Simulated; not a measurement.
# CrTeSe (model structure) sheet: optical absorption

Wanted: the polarisability per area and the absorbance of a CrTeSe (model structure) sheet. The structure is a model built here, which may or may not match a known phase.

Main program and level: unnamed code; DFT, PBE, plane-wave PAW, default files, scalar-relativistic, independent-particle optical response without local fields.

### 1. Set-up

The cell holds 3 atoms: 1 Te, 1 Se and 1 Cr. Cell: a = 3.712 Å, b = 3.712 Å, c = 29.707 Å, α = 90.0°, β = 90.0°, γ = 120.0°. The Te of the upper face replaced by Se in a single layer of CrTe2. Vacuum lies along c. The height across the vacuum is the one that the program set for its solve, not the one typed.

As a file:

```cif
data_structure
_symmetry_space_group_name_H-M 'P 1'
_symmetry_Int_Tables_number 1
_cell_length_a 3.7125
_cell_length_b 3.7125
_cell_length_c 29.7069
_cell_angle_alpha 90.000
_cell_angle_beta 90.000
_cell_angle_gamma 120.000
_cell_volume 354.58
loop_
_atom_site_label
_atom_site_type_symbol
_atom_site_fract_x
_atom_site_fract_y
_atom_site_fract_z
_atom_site_occupancy
Te1 Te 0.00000 0.00000 0.27132 1
Se2 Se 0.66667 0.33333 0.37074 1
Cr3 Cr 0.33333 0.66667 0.32103 1
```

### 2. Relaxation

The structure was built or cut out here, so it is relaxed before any spectrum is computed.

This step: DFT, PBE, plane-wave PAW, default files, scalar-relativistic, relaxation.

Contents of input.yaml:

```yaml
crystal:
  lattice:
    - [3.71245283, 0.0, 0.0]
    - [-1.85622642, 3.21507846, 0.0]
    - [0.0, 0.0, 19.07343433]
  atoms:
    - { symbol: Te, position: [0.0, 0.0, 0.42257662] }
    - { symbol: Se, position: [0.66666667, 0.33333333, 0.57742338] }
    - { symbol: Cr, position: [0.33333333, 0.66666667, 0.5], spin: 3.0 }
  periodic: [true, true, false]
magnetization:
  spin_polarized: true
kpoints:
  mp_grid: { grid: [8, 8, 1] }
scf:
  occupations: { method: fermi_dirac, width: 0.05 }
hamiltonian:
  xc: pbe
  pseudopotentials: { kind: paw }
output:
  forces: true
  stress: true
relax:
  f_tol: 0.02
  max_steps: 50
  cell: {}
```

Run with:

```sh
> dft run input.yaml --threads 4 --pin off --max-ram 8192MiB --backend cpu --events-out ev --progress --plain --runs-dir out
```

Numbers of over 12 decimals in the logs are rounded to 6 here.

The program printed:

```text
Warning: crystal.periodic: the lattice vector that does not repeat stood 0.000° off the slab's normal, 19.073 Å along it as the deck builds it. The run solves the slab on a vector along the normal, 29.707 Å long, with every atom where it was (on the deck's vector they left 16.12 Å outside them, and the widest stretch free of ions among them is 1.48 Å). A fractional position that the run reports is one of the run's ce [...]
crystal.periodic: the lattice vector that does not repeat stood 0.000° off the slab's normal, 19.073 Å along it as the deck builds it. The run solves the slab on a vector along the normal, 29.707 Å long, with every atom where it was (on the deck's vector they left 16.12 Å outside them, and the widest stretch free of ions among them is 1.48 Å). A fractional position that the run reports is one of the run's cell, which [...]
Engine: dft, x86_64-unknown-linux-gnu
Pseudopotentials: kind: paw
Pseudopotential: Te, paw, valence charge 16, recommended cutoff 420 eV (normal), Te.paw
Pseudopotential: Se, paw, valence charge 16, recommended cutoff 420 eV (normal), Se.paw
Pseudopotential: Cr, paw, valence charge 14, recommended cutoff 420 eV (normal), Cr.paw
Functional definition: PBE
  parameter kappa = 0.804
  parameter beta = 0.066725
  exchange = pbe_x(kappa = kappa, mu = beta*pi^2/3)
  correlation = pbe_c(beta = beta)
Crystal: 3 atoms, lattice volume = 354.577 Å³
Basis set: ecut = 420 eV, 6963 PW (Γ), exchange–correlation on 50×50×400 points (8 copies of the dense FFT grid, shifted against one another)
Bands: 30, of which v1, the nominal top of the filled ones, is band 23 counted from 1 (22 counted from 0)
Symmetry: 6 space group operations
Space group: P3m1 (ITA 156), of the structure as read, at distance tolerance 7.1e-5 Å
Magnetic group: BNS 156.49 (UNI 1279), of the structure as read, at distance tolerance 7.1e-5 Å
k-points: 10 of 64 (time reversal used)
Non-local potential: Te, projectors of the file, l = 0: 2, l = 1: 2, l = 2: 2, l = 3: 2
Non-local potential: Se, projectors of the file, l = 0: 2, l = 1: 2, l = 2: 3, l = 3: 1
Non-local potential: Cr, projectors of the file, l = 0: 3, l = 1: 2, l = 2: 3, l = 3: 1
PAW form: soft (Blöchl's): semilocal exchange-correlation on the pseudo side does not see the compensation charge
PAW one-centre angular grid: Te, 590 points (default); XC on 64 Gauss nodes
PAW one-centre angular grid: Se, 590 points (default); XC on 64 Gauss nodes
PAW one-centre angular grid: Cr, 590 points (default); XC on 64 Gauss nodes
Initial density: superposition of atomic densities (neutral atoms: chi_scale 0, normalization atom)
Starting moments: Σ|m| = 3 μB on 1 of 3 sites
Initial wavefunctions: pseudopotential atomic-orbital guess
Functional: x = pbe(κ = 0.804, μ = 0.219515), c = pbe(β = 0.066725)
SCF iter   1: F=—  HF=-15828.170468 eV  |F-HF|=—  |Δ(HF+E_count)|=         —  Δρ=2.35e-2 (↑2.35e-2 ↓1.62e-2)  dr2=6.10e0  dr2_m=1.50e-1  M=2.169 μB ∫|m|=2.961 μB  β_m=0.30  ethr=3.10e-3  ⟨swp⟩=15.4  Hψ=4219  notcnv=0
Mixer restart at iter 1: flushing history
preconditioner: auto → LDOS  [metal: Δε(μ)=0.079 eV  Ē_g=8.435 eV  σ=0.050 eV  W_gap=0.35  n_scr=18 (ndim 8)  ℏωp=8.4 eV  f_vac=0.763  D(μ)=2.72/eV (n_scr^D=10)]
spin=Collinear: LDOS preconditioning applied to the charge; magnetization (m = ρ↑ − ρ↓) channel mixes plain (no charge-response kernel on spin).
SCF iter   2: F=—  HF=-15827.502626 eV  |F-HF|=—  |Δ(HF+E_count)|=   6.68e-1  Δρ=1.14e-2 (↑1.13e-2 ↓1.14e-2)  dr2=2.22e0  dr2_m=5.21e-2  M=2.234 μB ∫|m|=3.050 μB  β_m=0.47  ethr=3.10e-3  ⟨swp⟩=3.4  Hψ=1261  notcnv=0  defer=38
preconditioner: auto → Resta (q_TF=auto, 1.941 Å⁻¹)  ε∞=2.0  [insulator: Δε(μ)=0.161 eV  Ē_g=8.183 eV  σ=0.050 eV  W_gap=0.65  n_scr=18 (ndim 8)  ℏωp=8.4 eV  f_vac=0.765  D(μ)=1.98/eV (n_scr^D=8)  ε∞_Penn≈2.0  vacuum switching on, ρ_ref=4.9e-3 e/Å³]
spin=Collinear: Resta preconditioning applied to the charge; magnetization (m = ρ↑ − ρ↓) channel mixes plain (no charge-response kernel on spin).
SCF iter   3: F=—  HF=-15827.431712 eV  |F-HF|=—  |Δ(HF+E_count)|=   7.09e-2  Δρ=4.99e-3 (↑4.99e-3 ↓3.26e-3)  dr2=3.06e-1  dr2_m=3.65e-2  M=2.266 μB ∫|m|=3.220 μB  β_m=0.50  ethr=3.10e-3  ⟨swp⟩=3.7  Hψ=1308  notcnv=0  defer=38
SCF iter   4: F=—  HF=-15827.463468 eV  |F-HF|=—  |Δ(HF+E_count)|=   3.18e-2  Δρ=2.84e-3 (↑2.48e-3 ↓2.84e-3)  dr2=6.17e-1  dr2_m=1.14e-2  M=2.263 μB ∫|m|=3.220 μB  β_m=0.41  ethr=6.64e-4  ⟨swp⟩=3.9  Hψ=1156  notcnv=0  defer=38
SCF iter   5: F=—  HF=-15827.418625 eV  |F-HF|=—  |Δ(HF+E_count)|=   4.48e-2  Δρ=1.82e-3 (↑7.00e-4 ↓1.82e-3)  dr2=2.05e-2  dr2_m=3.37e-3  M=2.253 μB ∫|m|=3.248 μB  β_m=0.41  ethr=6.64e-4  ⟨swp⟩=3.6  Hψ=954  notcnv=0  defer=38
SCF iter   6: F=—  HF=-15827.423381 eV  |F-HF|=—  |Δ(HF+E_count)|=         —  Δρ=1.24e-3 (↑1.24e-3 ↓9.01e-4)  dr2=6.48e-4  dr2_m=3.69e-3  M=2.255 μB ∫|m|=3.347 μB  β_m=0.41  ethr=4.46e-5  ⟨swp⟩=3.2  Hψ=1113  notcnv=0  defer=38
SCF iter   7: F=—  HF=-15827.422637 eV  |F-HF|=—  |Δ(HF+E_count)|=   7.44e-4  Δρ=7.29e-4 (↑7.29e-4 ↓4.17e-4)  dr2=9.13e-4  dr2_m=9.87e-4  M=2.255 μB ∫|m|=3.358 μB  β_m=0.62  ethr=1.41e-6  ⟨swp⟩=3.2  Hψ=1250  notcnv=0  defer=40
SCF iter   8: F=—  HF=-15827.423008 eV  |F-HF|=—  |Δ(HF+E_count)|=   3.71e-4  Δρ=1.31e-4 (↑1.31e-4 ↓6.46e-5)  dr2=2.25e-4  dr2_m=8.73e-6  M=2.255 μB ∫|m|=3.366 μB  β_m=0.80  ethr=1.41e-6  ⟨swp⟩=2.8  Hψ=828  notcnv=0  defer=39
SCF iter   9: F=—  HF=-15827.423095 eV  |F-HF|=—  |Δ(HF+E_count)|=   8.67e-5  Δρ=1.84e-5 (↑1.84e-5 ↓1.08e-5)  dr2=4.60e-6  dr2_m=4.81e-7  M=2.254 μB ∫|m|=3.366 μB  β_m=0.82  ethr=4.90e-7  ⟨swp⟩=3.0  Hψ=957  notcnv=0  defer=39
SCF iter  10: F=—  HF=-15827.423096 eV  |F-HF|=—  |Δ(HF+E_count)|=   1.37e-6  Δρ=4.78e-6 (↑4.78e-6 ↓4.28e-6)  dr2=2.04e-7  dr2_m=5.75e-8  M=2.254 μB ∫|m|=3.366 μB  β_m=0.82  ethr=1.00e-8  ⟨swp⟩=3.5  Hψ=1147  notcnv=0  defer=40
SCF iter  11: F=—  HF=-15827.423096 eV  |F-HF|=—  |Δ(HF+E_count)|=   4.20e-8  Δρ=1.47e-6 (↑1.31e-6 ↓1.47e-6)  dr2=3.56e-8  dr2_m=1.12e-9  M=2.254 μB ∫|m|=3.366 μB  β_m=0.85  ethr=4.43e-10  ⟨swp⟩=3.0  Hψ=1170  notcnv=0  defer=40
SCF iter  12: F=-15827.423096 eV  HF=-15827.423096 eV  |F-HF|=1.90e-8  |Δ(HF+E_count)|=   2.04e-8  Δρ=1.26e-6 (↑1.26e-6 ↓6.38e-7)  dr2=2.05e-8  dr2_m=4.62e-10  M=2.254 μB ∫|m|=3.367 μB  ethr=7.74e-11  ⟨swp⟩=2.9  Hψ=2285  notcnv=0
SCF 1 converged in 12 iterations: F = -15827.423096 eV  dr2 = 2.05e-8
  greatest PAW one-centre occupation: 1.000 electrons in one spin orbital (limit 2), on the Cr atom at site 2 (counted from 0), in its partial waves of l = 0
[...]
SCF 3 converged in 8 iterations: F = -15827.711732 eV  dr2 = 4.25e-8
relax step   3: F+E_penalty+E_count = -15827.71173209 eV  Δ(F+E_penalty+E_count) = +6.158e-3 eV  max|allowed force component| = 7.152e-1 eV/Å  Δτ_max = 0.0929 Å  P = +1.360 N/m  Ω = 330.550 Å³  energy of the carried Pulay correction = +8.753e-4 eV  fix = [c, alpha, beta]  (8 SCF iters, dr2 threshold 3.00e-7 eV, rejected (line search))
[...]
relax step   4: F+E_penalty+E_count = -15827.74979360 eV  Δ(F+E_penalty+E_count) = -3.190e-2 eV  max|allowed force component| = 2.444e-2 eV/Å  Δτ_max = 0.0331 Å  P = -0.357 N/m  Ω = 333.676 Å³  energy of the carried Pulay correction = +7.580e-4 eV  fix = [c, alpha, beta]  reactions: c -0.000 N/m  (11 SCF iters, accepted)
[...]
relax step   5: F+E_penalty+E_count = -15827.75132503 eV  Δ(F+E_penalty+E_count) = -1.531e-3 eV  max|allowed force component| = 3.163e-2 eV/Å  Δτ_max = 0.0062 Å  P = -0.057 N/m  Ω = 330.723 Å³  energy of the carried Pulay correction = +8.688e-4 eV  fix = [c, alpha, beta]  reactions: c -0.000 N/m  (6 SCF iters, dr2 threshold 1.90e-7 eV, accepted)
[...]
relax step   6: F+E_penalty+E_count = -15827.75171278 eV  Δ(F+E_penalty+E_count) = -3.877e-4 eV  max|allowed force component| = 2.283e-3 eV/Å  Δτ_max = 0.0092 Å  P = -0.000 N/m  Ω = 329.052 Å³  energy of the carried Pulay correction = +9.320e-4 eV  fix = [c, alpha, beta]  reactions: c -0.000 N/m  (6 SCF iters, dr2 threshold 6.25e-8 eV, accepted)
Basis set: ecut = 420 eV, 6309 PW (Γ), exchange–correlation on 48×48×400 points (8 copies of the dense FFT grid, shifted against one another)
Initial wavefunctions: pseudopotential atomic-orbital guess (no wavefunctions were taken with the density)
iter 1 solved again at ethr=1.76e-6 eV; its pass at ethr=3.10e-3 eV (dr2=8.09e-4 eV) is discarded
SCF iter   1: F=—  HF=-15827.750872 eV  |F-HF|=—  |Δ(HF+E_count)|=         —  Δρ=2.06e-5 (↑2.06e-5 ↓1.84e-5)  dr2=2.53e-6  dr2_m=2.60e-7  M=2.287 μB ∫|m|=3.227 μB  β_m=0.65  ethr=1.76e-6  ⟨swp⟩=5.2  Hψ=6299  notcnv=0
eigensolver tolerance schedule: the retry pair's looser diagonalisation over-reported the residual by 318.50 of it (diagonalisation noise at 0.22 of the residual, at the tolerance the schedule requests for it); recorded, not acted on — ethr = c·dr2/N_el stays at c = 1.0e-1
preconditioner: auto → LDOS  [metal: Δε(μ)=0.105 eV  Ē_g=8.119 eV  σ=0.050 eV  W_gap=0.48  n_scr=12 (ndim 8)  ℏωp=8.7 eV  f_vac=0.762  D(μ)=1.79/eV (n_scr^D=8)]
spin=Collinear: LDOS preconditioning applied to the charge; magnetization (m = ρ↑ − ρ↓) channel mixes plain (no charge-response kernel on spin).
SCF iter   2: F=—  HF=-15827.750840 eV  |F-HF|=—  |Δ(HF+E_count)|=   3.22e-5  Δρ=8.07e-6 (↑8.07e-6 ↓7.67e-6)  dr2=5.93e-7  dr2_m=1.90e-8  M=2.287 μB ∫|m|=3.227 μB  β_m=0.53  ethr=5.50e-9  ⟨swp⟩=3.5  Hψ=1332  notcnv=0
SCF iter   3: F=—  HF=-15827.750840 eV  |F-HF|=—  |Δ(HF+E_count)|=   1.06e-7  Δρ=3.87e-6 (↑2.25e-6 ↓3.87e-6)  dr2=8.69e-8  dr2_m=1.30e-8  M=2.288 μB ∫|m|=3.227 μB  β_m=0.55  ethr=1.29e-9  ⟨swp⟩=3.0  Hψ=1206  notcnv=0
SCF iter   4: F=—  HF=-15827.750840 eV  |F-HF|=—  |Δ(HF+E_count)|=   1.45e-7  Δρ=1.74e-6 (↑1.31e-6 ↓1.74e-6)  dr2=5.64e-9  dr2_m=5.25e-9  M=2.288 μB ∫|m|=3.227 μB  β_m=0.69  ethr=1.89e-10  ⟨swp⟩=3.0  Hψ=1070  notcnv=0
SCF iter   5: F=—  HF=-15827.750840 eV  |F-HF|=—  |Δ(HF+E_count)|=   8.29e-8  Δρ=5.89e-7 (↑5.89e-7 ↓5.53e-7)  dr2=3.68e-9  dr2_m=7.42e-10  M=2.288 μB ∫|m|=3.227 μB  β_m=0.66  ethr=1.23e-11  ⟨swp⟩=3.2  Hψ=1258  notcnv=0
SCF iter   6: F=—  HF=-15827.750840 eV  |F-HF|=—  |Δ(HF+E_count)|=   5.58e-9  Δρ=7.92e-8 (↑5.38e-8 ↓7.92e-8)  dr2=7.69e-11  dr2_m=1.73e-12  M=2.288 μB ∫|m|=3.227 μB  β_m=0.61  ethr=8.00e-12  ⟨swp⟩=2.9  Hψ=1059  notcnv=0
SCF iter   7: F=—  HF=-15827.750840 eV  |F-HF|=—  |Δ(HF+E_count)|=  6.86e-10  Δρ=4.10e-8 (↑4.03e-8 ↓4.10e-8)  dr2=5.25e-12  dr2_m=3.75e-12  M=2.288 μB ∫|m|=3.227 μB  β_m=0.74  ethr=1.00e-12  ⟨swp⟩=2.5  Hψ=839  notcnv=0
SCF iter   8: F=—  HF=-15827.750840 eV  |F-HF|=—  |Δ(HF+E_count)|=  7.33e-10  Δρ=8.40e-9 (↑7.12e-9 ↓8.40e-9)  dr2=2.50e-13  dr2_m=2.62e-14  M=2.288 μB ∫|m|=3.227 μB  β_m=0.83  ethr=1.00e-12  ⟨swp⟩=1.2  Hψ=617  notcnv=0
SCF iter   9: F=-15827.750840 eV  HF=-15827.750840 eV  |F-HF|=2.36e-11  |Δ(HF+E_count)|=  1.16e-10  Δρ=6.28e-9 (↑6.28e-9 ↓3.02e-9)  dr2=2.48e-13  dr2_m=2.71e-14  M=2.288 μB ∫|m|=3.227 μB  ethr=1.00e-12  ⟨swp⟩=6.9  Hψ=2907  notcnv=0
SCF 7 converged in 9 iterations: F = -15827.750840 eV  dr2 = 2.48e-13
relax step   7: F+E_penalty+E_count = -15827.75084013 eV  Δ(F+E_penalty+E_count) = +8.727e-4 eV  max|allowed force component| = 2.496e-3 eV/Å  Δτ_max = 0.0000 Å  P = -0.000 N/m  Ω = 329.052 Å³  fix = [c, alpha, beta]  reactions: c -0.000 N/m  stress off target by 3.14e-4 N/m on what of the cell is left free  SCF on the basis re-selected at this cell (its energy is not comparable with the rows above)  (9 SCF iters)
basis re-selected at this cell: Δ(F+E_penalty+E_count) = +8.727e-4 eV, ΔP = +0.000 N/m vs the last step (what re-selecting the basis moved, of the pressure what is left beyond the Pulay correction that the steps carried, after the strain that the cell walked since its last selection, with what the two solves' SCF thresholds leave and, on support functions, any second-order correction that the steps lacked; it is no measure of the basis error at this ecutwfc). The dense FFT grid was sized anew with the basis: this SCF ran on 24×24×200 points, the steps before it on 25×25×200, so part of this shift can come from that change (see relax.cell in the input reference). [rest of the remark cut]
SCF converged after 9 iterations
Magnetization: 2.2875 μB (24.1438 up, 21.8562 down)
Absolute magnetization: 3.2198 μB (∫|ρ↑−ρ↓|, with the PAW one-centre terms)
Spin contamination: 0.2556 ħ² per cell (⟨S²⟩ above its minimum at these occupations)
Per-site moments (μB) at R_I (Å): [(-0.170314, 1.134129), (-0.128059, 1.012743), (2.450039, 1.012743)]
Free energy (F): -15827.750840 eV
Harris-Foulkes:  -15827.750840 eV  (|F-HF|=2.36e-11)
Internal energy: -15827.735774 eV  (E = F + TS)
E sigma→0 (E₀):  -15827.743307 eV
Entropy (-TS):   -0.015066 eV (-5.022 meV/atom)
Fermi energy:    -5.252007 eV
--- Per-component energies (eV) ---
  E_band       = -1553.934858
  E_kinetic    = 640.286614
  E_local      = -105665.370001  (includes V_loc(G=0)·N_el)
  E_nonlocal   = -823.826553
  E_hartree    = 52538.654512
  E_xc         = -366.839067
  E_vxc        = -378.582900  (∫ρ·V_xc dr)
  E_paw        = -7771.124244  (= ΣΔE_a)
  E_vpaw       = -403.750602  (= ΣTr[D̂ρ^β])
  E_aug_tail   = -0.000398  (compensation charges beyond the density's cutoff)
  E_ewald      = 45620.483364
  E_smearing   = -0.015066  (= −TS)
  E_closure    = 0.000000  (closes the sum)
  Σ components = -15827.750840   (vs F -15827.750840, Δ=0.00e0)
--- Forces (eV/Å), atoms counted from 1 ---
  atom   1  Te     0.00000000     0.00000000    -0.00249597
  atom   2  Se    -0.00000000    -0.00000000     0.00167034
  atom   3  Cr    -0.00000000    -0.00000000     0.00082547
  max |Σ_I F_I| component: 1.52e-7 eV/Å
--- 2D stress c σ (N/m, compression-positive) ---
       -0.000314      -0.000000       0.000000
       -0.000000      -0.000314      -0.000000
        0.000000      -0.000000      -0.000000
  P = ½ c Tr σ = -0.0003 N/m
--- Relaxed structure (6 steps of the walk, 5 accepted, 1 SCFs on fresh bases) ---
  F+E_penalty+E_count = -15827.75084013 eV   max|allowed force component| = 2.496e-3 eV/Å   (the final SCF, on the basis selected at the relaxed cell)
  cell:  # Å, volume = 329.0522 Å³
    - [3.576336, 2.7809083982519407e-9, 0]
    - [-1.788168, 3.097197, 0]
    - [0, 0, 29.706919]
  atoms:
    - { symbol: Te, position: [-1.757637488108502e-18, 0, 0.265382] }
    - { symbol: Se, position: [0.666667, 0.333333, 0.371206] }
    - { symbol: Cr, position: [0.333333, 0.666667, 0.326493] }
```

Wall time 24 s (4 threads of Intel Xeon 6975P-C (Granite Rapids), shared host); peak memory 0.78 GiB.

With the open boundary the program solves in a cell lengthened to 29.7 Å along the normal; volumes below are of that cell.

Step by step:

```
step  energy less that of the first step (eV)  largest force component (eV/Å)  volume (Å³)
   1                                   0.0000                          2.0790       354.58
   2                                  -0.2948                          0.4069       341.42
   3                                  -0.2886                          0.7152       330.55
   4                                  -0.3267                          0.0244       333.68
   5                                  -0.3282                          0.0316       330.72
   6                                  -0.3286                          0.0023       329.05
  7*                                  -0.3277                          0.0025       329.05
```

Relaxation steps marked * repeat the geometry before them on a plane-wave basis chosen anew for their cell, so energy and pressure can jump there. Relaxation step 3 was tried and not accepted.

The run keeps the 6 symmetry operations that it works with, so distortions that break them were not tested.

```
cell as run  before  after  change
      a (Å)   3.712  3.576  -3.7 %
      b (Å)   3.712  3.576  -3.7 %
```

The atoms that moved most (Å, along periodic axes as changes of fractional coordinates times the final cell, across vacuum about the mean position):

```
atom     dx     dy      dz  length
 Te1  0.000  0.000  -0.176   0.176
 Cr3  0.000  0.000   0.162   0.162
 Se2  0.000  0.000   0.014   0.014
```

The relaxed structure:

```xyz
3
Lattice="3.5763 0.0000 0.0000 -1.7882 3.0972 0.0000 0.0000 0.0000 29.7069" Properties=species:S:1:pos:R:3
Te    0.0000    0.0000    7.8837
Se    1.7882    1.0324   11.0274
Cr    0.0000    2.0648    9.6991
```

The relaxation ends with a largest force component of 0.0025 eV/Å.

[end of part 1 of 2]

[Logs are printed without paths, hosts, clocks, repeated set-up lines and the standing remarks that a program may print on its own settings, such as how far it seeks lower states.]

[Hosts, paths, dates, database ids (printed as entryN), source tags and the programs' standing remarks are cut or masked in the printed files.]
